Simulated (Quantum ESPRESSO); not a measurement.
# Magnetic state of GdIn3 from several starts, part 2 of 3

Wanted: the moments of GdIn3 and the energy of each order that was tried.

Quantum ESPRESSO 7.5; PBE with U = 4.8 eV on Gd f (atomic projectors); plane waves with SSSP 1.3 efficiency PBE potentials, no spin-orbit coupling.

So far, absolute magnetization (μB): step 2 (run 1 (ferro +)) 7.31.

## 3. Run 2, typed as antiferro q=(1/2,1/2,1/2) +−

This order needs a doubled cell of 8 atoms. The wavevector q is in fractions of the reciprocal vectors of the crystal's primitive cell, as the cells of these inputs are built from it; moments change sign between cells as cos(2π q·R).

File pw.in:

```
&CONTROL
  calculation = 'scf'
  prefix = 'pwscf'
  outdir = './tmp'
  pseudo_dir = './pseudo'
  disk_io = 'nowf'
/
&SYSTEM
  ibrav = 0
  celldm(1) = 8
  nat = 8
  ntyp = 3
  ecutwfc = 50
  ecutrho = 400
  nbnd = 71
  occupations = 'smearing'
  smearing = 'fd'
  degauss = 0.00734986
  nspin = 2
  starting_magnetization(1) = 0.3889
  starting_magnetization(2) = -0.3889
  starting_magnetization(3) = 0
/
&ELECTRONS
  conv_thr = 1.6d-08
  electron_maxstep = 150
  mixing_beta = 0.3
/
ATOMIC_SPECIES
Gd1   157.2500 Gd.paw.z_18.atompaw.wentzcovitch.v1.2.upf
Gd2   157.2500 Gd.paw.z_18.atompaw.wentzcovitch.v1.2.upf
In    114.8180 In.pbe-dn-rrkjus_psl.0.2.2.UPF
CELL_PARAMETERS alat
   2.1917706273118    0.0000000000000    0.0000000000000
   1.0958853136559    1.0958853136559    0.0000000000000
   1.0958853136559    0.0000000000000    1.0958853136559
ATOMIC_POSITIONS crystal
Gd1     0.0000000000    0.0000000000    0.0000000000
Gd2     0.5000000000    0.0000000000    0.0000000000
In      0.0000000000    0.0000000000    0.5000000000
In      0.5000000000    0.0000000000    0.5000000000
In      0.5000000000    0.5000000000    0.5000000000
In      0.0000000000    0.5000000000    0.5000000000
In      0.0000000000    0.5000000000    0.0000000000
In      0.5000000000    0.5000000000    0.0000000000
K_POINTS automatic
3 6 6 0 0 0
HUBBARD {atomic}
U Gd1-4f 4.8000
U Gd2-4f 4.8000
```

Launch:

```
> OMP_NUM_THREADS=1 mpirun -n 4 pw.x -nk 4 -in pw.in > pw.out
```

Output:

```text
[banner, memory and clock lines left out]
Program PWSCF v.7.5 starts

     file Gd.paw.z_18.atompaw.wentzcovitch.v1.2.upf: wavefunction(s)  6S 0P 5D 0D 4F 0F renormalized
     file Gd.paw.z_18.atompaw.wentzcovitch.v1.2.upf: wavefunction(s)  6S 0P 5D 0D 4F 0F renormalized
     file In.pbe-dn-rrkjus_psl.0.2.2.UPF: wavefunction(s)  5S renormalized
     Message from routine setup:
     using ibrav=0 with symmetry is DISCOURAGED, use correct ibrav instead

     bravais-lattice index     =            0
     lattice parameter (alat)  =       8.0000  a.u.
     unit-cell volume          =    1347.7064 (a.u.)^3
     number of atoms/cell      =            8
     number of atomic types    =            3
     number of electrons       =       114.00
     number of Kohn-Sham states=           71
     kinetic-energy cutoff     =      50.0000  Ry
     charge density cutoff     =     400.0000  Ry
     scf convergence threshold =      1.6E-08
     mixing beta               =       0.3000
     number of iterations used =            8  plain     mixing
     Exchange-correlation= PBE
                           (   1   4   3   4   0   0   0)
     Hubbard projectors: atomic
     Hubbard parameters of DFT+U (Dudarev formulation) in eV:
     U(Gd1-4f) =  4.8000
     U(Gd2-4f) =  4.8000

     Internal variables: lda_plus_u =T, lda_plus_u_kind = 0

     Internal variables: orbital_resolved =F, hub_pot_fix =F, apply_U = F

     celldm(1)=   8.000000  celldm(2)=   0.000000  celldm(3)=   0.000000
     celldm(4)=   0.000000  celldm(5)=   0.000000  celldm(6)=   0.000000

     crystal axes: (cart. coord. in units of alat)
               a(1) = (   2.191771   0.000000   0.000000 )
               a(2) = (   1.095885   1.095885   0.000000 )
               a(3) = (   1.095885   0.000000   1.095885 )

     reciprocal axes: (cart. coord. in units 2 pi/alat)
               b(1) = (  0.456252 -0.456252 -0.456252 )
               b(2) = (  0.000000  0.912504  0.000000 )
               b(3) = (  0.000000  0.000000  0.912504 )

     PseudoPot. # 1 for Gd read from file:
     Gd.paw.z_18.atompaw.wentzcovitch.v1.2.upf
     Pseudo is Projector augmented-wave + core cor, Zval = 18.0

     PseudoPot. # 2 for Gd read from file:
     Gd.paw.z_18.atompaw.wentzcovitch.v1.2.upf
     Pseudo is Projector augmented-wave + core cor, Zval = 18.0

     PseudoPot. # 3 for In read from file:
     In.pbe-dn-rrkjus_psl.0.2.2.UPF
     Pseudo is Ultrasoft + core correction, Zval = 13.0

     atomic species   valence    mass     pseudopotential
     Gd1              18.00   157.25000     Gd( 1.00)
     Gd2              18.00   157.25000     Gd( 1.00)
     In               13.00   114.81800     In( 1.00)

     Starting magnetic structure
     atomic species   magnetization
     Gd1             0.389
     Gd2            -0.389
     In              0.000

     48 Sym. Ops., with inversion, found

   Cartesian axes

     site n.     atom                  positions (alat units)
         1        Gd1    tau(   1) = (   0.0000000   0.0000000   0.0000000  )
         2        Gd2    tau(   2) = (   1.0958853   0.0000000   0.0000000  )
         3        In     tau(   3) = (   0.5479427   0.0000000   0.5479427  )
         4        In     tau(   4) = (   1.6438280   0.0000000   0.5479427  )
         5        In     tau(   5) = (   2.1917706   0.5479427   0.5479427  )
         6        In     tau(   6) = (   1.0958853   0.5479427   0.5479427  )
         7        In     tau(   7) = (   0.5479427   0.5479427   0.0000000  )
         8        In     tau(   8) = (   1.6438280   0.5479427   0.0000000  )

     number of k points=    10  Fermi-Dirac smearing, width (Ry)=  0.0073
                       cart. coord. in units 2pi/alat
        k(    1) = (   0.0000000   0.0000000   0.0000000), wk =   0.0092593
        k(    2) = (   0.0000000   0.0000000   0.1520840), wk =   0.0555556
        k(    3) = (   0.0000000   0.0000000   0.3041681), wk =   0.0555556
        k(    4) = (   0.0000000   0.0000000  -0.4562521), wk =   0.0277778
        k(    5) = (   0.0000000   0.1520840   0.1520840), wk =   0.1111111
        [... 5 further k-points ...]

     Dense  grid:   182303 G-vectors     FFT dimensions: ( 120,  80,  80)

     Smooth grid:    64431 G-vectors     FFT dimensions: (  80,  60,  60)

     Generating pointlists ...
     new r_m :   0.3196 (alat units)  2.5572 (a.u.) for type    1
     new r_m :   0.3196 (alat units)  2.5572 (a.u.) for type    2
     new r_m :   0.3196 (alat units)  2.5572 (a.u.) for type    3

     Initial potential from superposition of free atoms

     starting charge     113.9674, renormalised to     114.0000

     STARTING HUBBARD OCCUPATIONS:

     =================== HUBBARD OCCUPATIONS ===================
     ------------------------ ATOM    1 ------------------------
     Tr[ns(  1)] (up, down, total) =   7.00000  0.00000  7.00000
     Atomic magnetic moment for atom   1 =   7.00000
     [... lines left out ...]
     ------------------------ ATOM    2 ------------------------
     Tr[ns(  2)] (up, down, total) =   0.00000  7.00000  7.00000
     Atomic magnetic moment for atom   2 =  -7.00000
     [... lines left out ...]
     Number of occupied Hubbard levels =   14.0000

     Atomic wfc used for Hubbard projectors are NOT orthogonalized

     Starting wfcs are  118 randomized atomic wfcs
     Checking if some PAW data can be deallocated...

     Self-consistent Calculation

     iteration #  1     ecut=    50.00 Ry     beta= 0.30
     Davidson diagonalization with overlap
     ethr =  1.00E-02,  avg # of iterations =  2.0

     =================== HUBBARD OCCUPATIONS ===================
     ------------------------ ATOM    1 ------------------------
     Tr[ns(  1)] (up, down, total) =   7.00957  0.06640  7.07597
     Atomic magnetic moment for atom   1 =   6.94317
     [... lines left out ...]
     ------------------------ ATOM    2 ------------------------
     Tr[ns(  2)] (up, down, total) =   0.04635  7.00925  7.05560
     Atomic magnetic moment for atom   2 =  -6.96290
     [... lines left out ...]
     Number of occupied Hubbard levels =   14.1316

     Threshold (ethr) on eigenvalues was too large:
     Diagonalizing with lowered threshold

     Davidson diagonalization with overlap
     ethr =  5.27E-04,  avg # of iterations =  4.2

     total energy              =   -2237.02392852 Ry
     estimated scf accuracy    <       0.61817010 Ry

     total magnetization       =    -0.01 Bohr mag/cell
     absolute magnetization    =    15.59 Bohr mag/cell

     iteration #  2     ecut=    50.00 Ry     beta= 0.30
     Davidson diagonalization with overlap
     ethr =  5.42E-04,  avg # of iterations =  2.1

     total energy              =   -2237.23481241 Ry
     estimated scf accuracy    <       0.26910609 Ry

     total magnetization       =    -0.01 Bohr mag/cell
     absolute magnetization    =    15.36 Bohr mag/cell

     [... further iterations left out ...]

     iteration # 12     ecut=    50.00 Ry     beta= 0.30
     Davidson diagonalization with overlap
     ethr =  4.04E-10,  avg # of iterations =  3.5

     total energy              =   -2237.29865252 Ry
     estimated scf accuracy    <       0.00000003 Ry

     total magnetization       =     0.00 Bohr mag/cell
     absolute magnetization    =    14.71 Bohr mag/cell

     iteration # 13     ecut=    50.00 Ry     beta= 0.30
     Davidson diagonalization with overlap
     ethr =  2.64E-11,  avg # of iterations =  6.5

     Magnetic moment per site  (integrated on atomic sphere of radius R)
     atom   1 (R=0.320)  charge= 16.0537  magn=  7.1534
     atom   2 (R=0.320)  charge= 16.0537  magn= -7.1534
     atom   3 (R=0.320)  charge= 11.8643  magn=  0.0000
     atom   4 (R=0.320)  charge= 11.8643  magn=  0.0000
     atom   5 (R=0.320)  charge= 11.8643  magn=  0.0000
     atom   6 (R=0.320)  charge= 11.8643  magn=  0.0000
     atom   7 (R=0.320)  charge= 11.8643  magn=  0.0000
     atom   8 (R=0.320)  charge= 11.8643  magn=  0.0000

     End of self-consistent calculation

     =================== HUBBARD OCCUPATIONS ===================
     ------------------------ ATOM    1 ------------------------
     Tr[ns(  1)] (up, down, total) =   7.01050  0.02337  7.03387
     Atomic magnetic moment for atom   1 =   6.98712
     [... lines left out ...]
     ------------------------ ATOM    2 ------------------------
     Tr[ns(  2)] (up, down, total) =   0.02337  7.01050  7.03387
     Atomic magnetic moment for atom   2 =  -6.98712
     [... lines left out ...]
     Number of occupied Hubbard levels =   14.0677

     [... lines left out ...]
     the Fermi energy is    12.2452 ev

!    total energy              =   -2237.29865255 Ry
     estimated scf accuracy    <       0.00000001 Ry
     smearing contrib. (-TS)   =      -0.00740479 Ry
     internal energy E=F+TS    =   -2237.29124776 Ry

     The total energy is F=E-TS. E is the sum of the following terms:
     one-electron contribution =    -427.27919802 Ry
     hartree contribution      =     313.65216895 Ry
     xc contribution           =    -333.34928487 Ry
     ewald contribution        =    -859.19831706 Ry
     Hubbard energy            =       0.00450766 Ry
     one-center paw contrib.   =    -931.12112443 Ry

     total magnetization       =    -0.00 Bohr mag/cell
     absolute magnetization    =    14.71 Bohr mag/cell

     convergence has been achieved in  13 iterations
```

Run time: 3.3 min. Hardware: 4 MPI ranks of Intel Xeon Platinum 8375C at 2.90GHz (Ice Lake), shared host; peak memory 2.7 GiB; 13 min of CPU time.

Spin moment in the atom's sphere by atom:

| atom | spin moment in the atom's sphere (μB) |
| --- | --- |
| Gd1 | 7.15 |
| Gd2 | -7.15 |
| In3 | 0.00 |
| In4 | 0.00 |
| In5 | 0.00 |
| In6 | 0.00 |
| In7 | 0.00 |
| In8 | 0.00 |

This step gave:

```yaml
smearing_term_ts: 0.1007 eV
magnetization: 0 μB
absolute_magnetization: 14.71 μB
final_state: antiferromagnetic
```

## 4. Run 3, typed as antiferro q=(0,0,1/2) +−

The cell is doubled to 8 atoms to hold this order.

File pw.in:

```
&CONTROL
  calculation = 'scf'
  prefix = 'pwscf'
  outdir = './tmp'
  pseudo_dir = './pseudo'
  disk_io = 'nowf'
/
&SYSTEM
  ibrav = 0
  celldm(1) = 8
  nat = 8
  ntyp = 3
  ecutwfc = 50
  ecutrho = 400
  nbnd = 71
  occupations = 'smearing'
  smearing = 'fd'
  degauss = 0.00734986
  nspin = 2
  starting_magnetization(1) = 0.3889
  starting_magnetization(2) = -0.3889
  starting_magnetization(3) = 0
/
&ELECTRONS
  conv_thr = 1.6d-08
  electron_maxstep = 150
  mixing_beta = 0.3
/
ATOMIC_SPECIES
Gd1   157.2500 Gd.paw.z_18.atompaw.wentzcovitch.v1.2.upf
Gd2   157.2500 Gd.paw.z_18.atompaw.wentzcovitch.v1.2.upf
In    114.8180 In.pbe-dn-rrkjus_psl.0.2.2.UPF
CELL_PARAMETERS alat
   1.0958853136559    0.0000000000000    0.0000000000000
   0.0000000000000    1.0958853136559    0.0000000000000
   0.0000000000000    0.0000000000000    2.1917706273118
ATOMIC_POSITIONS crystal
Gd1     0.0000000000    0.0000000000    0.0000000000
Gd2     0.0000000000    0.0000000000    0.5000000000
In      0.5000000000    0.0000000000    0.2500000000
In      0.5000000000    0.0000000000    0.7500000000
In      0.0000000000    0.5000000000    0.2500000000
In      0.0000000000    0.5000000000    0.7500000000
In      0.5000000000    0.5000000000    0.0000000000
In      0.5000000000    0.5000000000    0.5000000000
K_POINTS automatic
6 6 3 0 0 0
HUBBARD {atomic}
U Gd1-4f 4.8000
U Gd2-4f 4.8000
```

Output:

```text
     [... lines left out ...]
Program PWSCF v.7.5 starts
     [... lines left out ...]
     number of atoms/cell      =            8
     [... lines left out ...]
     number of electrons       =       114.00
     number of Kohn-Sham states=           71
     kinetic-energy cutoff     =      50.0000  Ry
     charge density cutoff     =     400.0000  Ry
     scf convergence threshold =      1.6E-08
     [... lines left out ...]
     16 Sym. Ops., with inversion, found
     [... lines left out ...]
     number of k points=    20  Fermi-Dirac smearing, width (Ry)=  0.0073
     [... lines left out ...]
     iteration # 14     ecut=    50.00 Ry     beta= 0.30
     [... lines left out ...]
     Magnetic moment per site  (integrated on atomic sphere of radius R)
     atom   1 (R=0.320)  charge= 16.0558  magn=  7.1686
     atom   2 (R=0.320)  charge= 16.0557  magn= -7.1686
     atom   3 (R=0.320)  charge= 11.8640  magn=  0.0000
     atom   4 (R=0.320)  charge= 11.8640  magn=  0.0000
     atom   5 (R=0.320)  charge= 11.8640  magn=  0.0000
     atom   6 (R=0.320)  charge= 11.8640  magn=  0.0000
     atom   7 (R=0.320)  charge= 11.8635  magn= -0.0062
     atom   8 (R=0.320)  charge= 11.8635  magn=  0.0062
     [... lines left out ...]
     Tr[ns(  1)] (up, down, total) =   7.01047  0.02524  7.03572
     [... lines left out ...]
     Tr[ns(  2)] (up, down, total) =   0.02524  7.01047  7.03571
     [... lines left out ...]
     the Fermi energy is    12.2417 ev
!    total energy              =   -2237.29965594 Ry
     estimated scf accuracy    <          9.0E-09 Ry
     smearing contrib. (-TS)   =      -0.00754234 Ry
     [... lines left out ...]
     total magnetization       =    -0.00 Bohr mag/cell
     absolute magnetization    =    14.81 Bohr mag/cell
     convergence has been achieved in  14 iterations
```

Wall time 4.3 min (4 MPI ranks); peak memory 2.8 GiB; 17 min of CPU time.

Spin moment in the atom's sphere by atom:

| atom | spin moment in the atom's sphere (μB) |
| --- | --- |
| Gd1 | 7.17 |
| Gd2 | -7.17 |
| In3 | 0.00 |
| In4 | 0.00 |
| In5 | 0.00 |
| In6 | 0.00 |
| In7 | -0.01 |
| In8 | 0.01 |

Read from the output:

| Property | Result |
| --- | --- |
| smearing term TS | 0.1026 eV |
| magnetization | 0 μB |
| absolute magnetization | 14.81 μB |
| final state | antiferromagnetic |

## 5. Run 4, typed as antiferro q=(0,1/2,1/2) +−

This order needs a doubled cell of 8 atoms.

File pw.in:

```
&CONTROL
  calculation = 'scf'
  prefix = 'pwscf'
  outdir = './tmp'
  pseudo_dir = './pseudo'
  disk_io = 'nowf'
/
&SYSTEM
  ibrav = 0
  celldm(1) = 8
  nat = 8
  ntyp = 3
  ecutwfc = 50
  ecutrho = 400
  nbnd = 71
  occupations = 'smearing'
  smearing = 'fd'
  degauss = 0.00734986
  nspin = 2
  starting_magnetization(1) = 0.3889
  starting_magnetization(2) = -0.3889
  starting_magnetization(3) = 0
/
&ELECTRONS
  conv_thr = 1.6d-08
  electron_maxstep = 150
  mixing_beta = 0.3
/
ATOMIC_SPECIES
Gd1   157.2500 Gd.paw.z_18.atompaw.wentzcovitch.v1.2.upf
Gd2   157.2500 Gd.paw.z_18.atompaw.wentzcovitch.v1.2.upf
In    114.8180 In.pbe-dn-rrkjus_psl.0.2.2.UPF
CELL_PARAMETERS alat
   1.0958853136559    0.0000000000000    0.0000000000000
   0.0000000000000    2.1917706273118    0.0000000000000
   0.0000000000000    1.0958853136559    1.0958853136559
ATOMIC_POSITIONS crystal
Gd1     0.0000000000    0.0000000000    0.0000000000
Gd2     0.0000000000    0.5000000000    0.0000000000
In      0.5000000000    0.7500000000    0.5000000000
In      0.5000000000    0.2500000000    0.5000000000
In      0.0000000000    0.0000000000    0.5000000000
In      0.0000000000    0.5000000000    0.5000000000
In      0.5000000000    0.2500000000    0.0000000000
In      0.5000000000    0.7500000000    0.0000000000
K_POINTS automatic
6 3 6 0 0 0
HUBBARD {atomic}
U Gd1-4f 4.8000
U Gd2-4f 4.8000
```

Output:

```text
     [... lines left out ...]
Program PWSCF v.7.5 starts
     [... lines left out ...]
     number of atoms/cell      =            8
     [... lines left out ...]
     number of electrons       =       114.00
     number of Kohn-Sham states=           71
     kinetic-energy cutoff     =      50.0000  Ry
     charge density cutoff     =     400.0000  Ry
     scf convergence threshold =      1.6E-08
     [... lines left out ...]
     16 Sym. Ops., with inversion, found
     [... lines left out ...]
     number of k points=    24  Fermi-Dirac smearing, width (Ry)=  0.0073
     [... lines left out ...]
     iteration # 13     ecut=    50.00 Ry     beta= 0.30
     [... lines left out ...]
     Magnetic moment per site  (integrated on atomic sphere of radius R)
     atom   1 (R=0.320)  charge= 16.0567  magn=  7.1869
     atom   2 (R=0.320)  charge= 16.0567  magn= -7.1869
     atom   3 (R=0.320)  charge= 11.8639  magn=  0.0000
     atom   4 (R=0.320)  charge= 11.8639  magn=  0.0000
     atom   5 (R=0.320)  charge= 11.8626  magn=  0.0000
     atom   6 (R=0.320)  charge= 11.8626  magn=  0.0000
     atom   7 (R=0.320)  charge= 11.8639  magn=  0.0000
     atom   8 (R=0.320)  charge= 11.8639  magn=  0.0000
     [... lines left out ...]
     Tr[ns(  1)] (up, down, total) =   7.01046  0.02459  7.03505
     [... lines left out ...]
     Tr[ns(  2)] (up, down, total) =   0.02459  7.01046  7.03505
     [... lines left out ...]
     the Fermi energy is    12.2384 ev
!    total energy              =   -2237.30023561 Ry
     estimated scf accuracy    <          2.7E-09 Ry
     smearing contrib. (-TS)   =      -0.00774179 Ry
     [... lines left out ...]
     total magnetization       =     0.00 Bohr mag/cell
     absolute magnetization    =    14.90 Bohr mag/cell
     convergence has been achieved in  13 iterations
```

Wall time 4.8 min (4 MPI ranks); peak memory 2.9 GiB.

This step gave:

| Property | Result |
| --- | --- |
| smearing term TS | 0.1053 eV |
| magnetization | 0 μB |
| absolute magnetization | 14.90 μB |
| final state | antiferromagnetic |
| largest moment | 7.187 μB |

## 6. Run 5 (no spin polarisation)

File pw.in:

```
&CONTROL
  calculation = 'scf'
  prefix = 'pwscf'
  outdir = './tmp'
  pseudo_dir = './pseudo'
  disk_io = 'nowf'
/
&SYSTEM
  ibrav = 0
  celldm(1) = 8
  nat = 4
  ntyp = 2
  ecutwfc = 50
  ecutrho = 400
  nbnd = 38
  occupations = 'smearing'
  smearing = 'fd'
  degauss = 0.00734986
/
&ELECTRONS
  conv_thr = 8d-09
  electron_maxstep = 150
  mixing_beta = 0.3
/
ATOMIC_SPECIES
Gd    157.2500 Gd.paw.z_18.atompaw.wentzcovitch.v1.2.upf
In    114.8180 In.pbe-dn-rrkjus_psl.0.2.2.UPF
CELL_PARAMETERS alat
   1.0958853136559    0.0000000000000    0.0000000000000
   0.0000000000000    1.0958853136559    0.0000000000000
   0.0000000000000    0.0000000000000    1.0958853136559
ATOMIC_POSITIONS crystal
Gd      0.0000000000    0.0000000000    0.0000000000
In      0.5000000000    0.0000000000    0.5000000000
In      0.0000000000    0.5000000000    0.5000000000
In      0.5000000000    0.5000000000    0.0000000000
K_POINTS automatic
6 6 6 0 0 0
HUBBARD {atomic}
U Gd-4f 4.8000
```

Output:

```text
     [... lines left out ...]
Program PWSCF v.7.5 starts
     [... lines left out ...]
     number of atoms/cell      =            4
     [... lines left out ...]
     number of electrons       =        57.00
     number of Kohn-Sham states=           38
     kinetic-energy cutoff     =      50.0000  Ry
     charge density cutoff     =     400.0000  Ry
     scf convergence threshold =      8.0E-09
     [... lines left out ...]
     48 Sym. Ops., with inversion, found
     [... lines left out ...]
     number of k points=    20  Fermi-Dirac smearing, width (Ry)=  0.0073
     [... lines left out ...]
     iteration # 56     ecut=    50.00 Ry     beta= 0.30
     [... lines left out ...]
     Tr[ns(  1)] =   7.67102
     [... lines left out ...]
     the Fermi energy is    11.8838 ev
!    total energy              =   -1117.53160431 Ry
     estimated scf accuracy    <          2.1E-09 Ry
     smearing contrib. (-TS)   =      -0.06408159 Ry
     [... lines left out ...]
     convergence has been achieved in  56 iterations
```

It took 1.9 min on 4 MPI ranks; peak memory 1.2 GiB; 7.5 min of CPU time.

This step gave:

```yaml
smearing_term_ts: 0.8719 eV
final_state: non-magnetic (no spin polarisation)
```

(Part 2 of 3 ends here.)

[Logs and program files are shortened in this print: banners, set-up blocks, solver, clock and traceback lines can be left out without a mark of their own.]

[Logs are printed without paths, hosts, clocks, repeated set-up lines and the standing remarks that a program may print on its own settings, such as how far it seeks lower states.]

[Hosts, paths, dates, database ids (printed as entryN), source tags and the programs' standing remarks are cut or masked in the printed files.]

[Where a cell is said to come from a database of computed structures, the database is the Materials Project.]
